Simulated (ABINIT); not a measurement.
Planning a run of ABINIT 10.8.3 on GeS (Pnma). The input:

```
acell 3*1.0 Angstrom
rprim 
  10.481000000000 0.000000000000 0.000000000000
  0.000000000000 3.646000000000 0.000000000000
  0.000000000000 0.000000000000 4.299000000000
ntypat 2
znucl 32 16
natom 8
typat 1 1 1 1 2 2 2 2
xred 
  0.122100000000 0.250000000000 0.127700000000
  0.377900000000 0.750000000000 0.627700000000
  0.622100000000 0.250000000000 0.372300000000
  0.877900000000 0.750000000000 0.872300000000
  0.849500000000 0.250000000000 0.502300000000
  0.650500000000 0.750000000000 0.002300000000
  0.349500000000 0.250000000000 0.997700000000
  0.150500000000 0.750000000000 0.497700000000
pp_dirpath "pseudos"
pseudos "Ge.upf, S.upf"
ecut 56
ngkpt 1 4 4
nshiftk 1
shiftk 0 0 0
kptopt 1
chksymbreak 0
iscf -2
irdden 1
istwfk *1
nband 189
nbdbuf 16
tolwfr 1e-09
nstep 60
prtvol 0
indata_prefix "in"
outdata_prefix "out"
tmpdata_prefix "tmp"
```

```sh
OMP_NUM_THREADS=1 mpirun -n 8 abinit run.abi > log
```

**Question.** How long will it take on 8 MPI ranks of Arm Neoverse V2, shared host, and how much memory?

It took 5.3 min; on shared hardware allow 2.7 min to 11 min. Peak host memory was 1.6 GiB.

[Paths, hosts, dates, memory and timing lines, banners, echoed tables and standing remarks are left out of the program output.]

[Logs are printed without paths, hosts, clocks, repeated set-up lines and the standing remarks that a program may print on its own settings, such as how far it seeks lower states.]

[Runs of the session that timed out or met a known fault of the program may be left out.]

[Hosts, paths, dates, database ids (printed as entryN), source tags and the programs' standing remarks are cut or masked in the printed files.]

[G0W0 gaps are taken among the corrected bands and points alone; a level outside them can change the order at an edge.]

[Where the unnamed code stands beside ABINIT at settings called matched, ABINIT's density can come from a denser mesh and the files from another edition; pairs whose starting gaps differed by over 0.03 eV were left out, so agreement reads better than it is.]
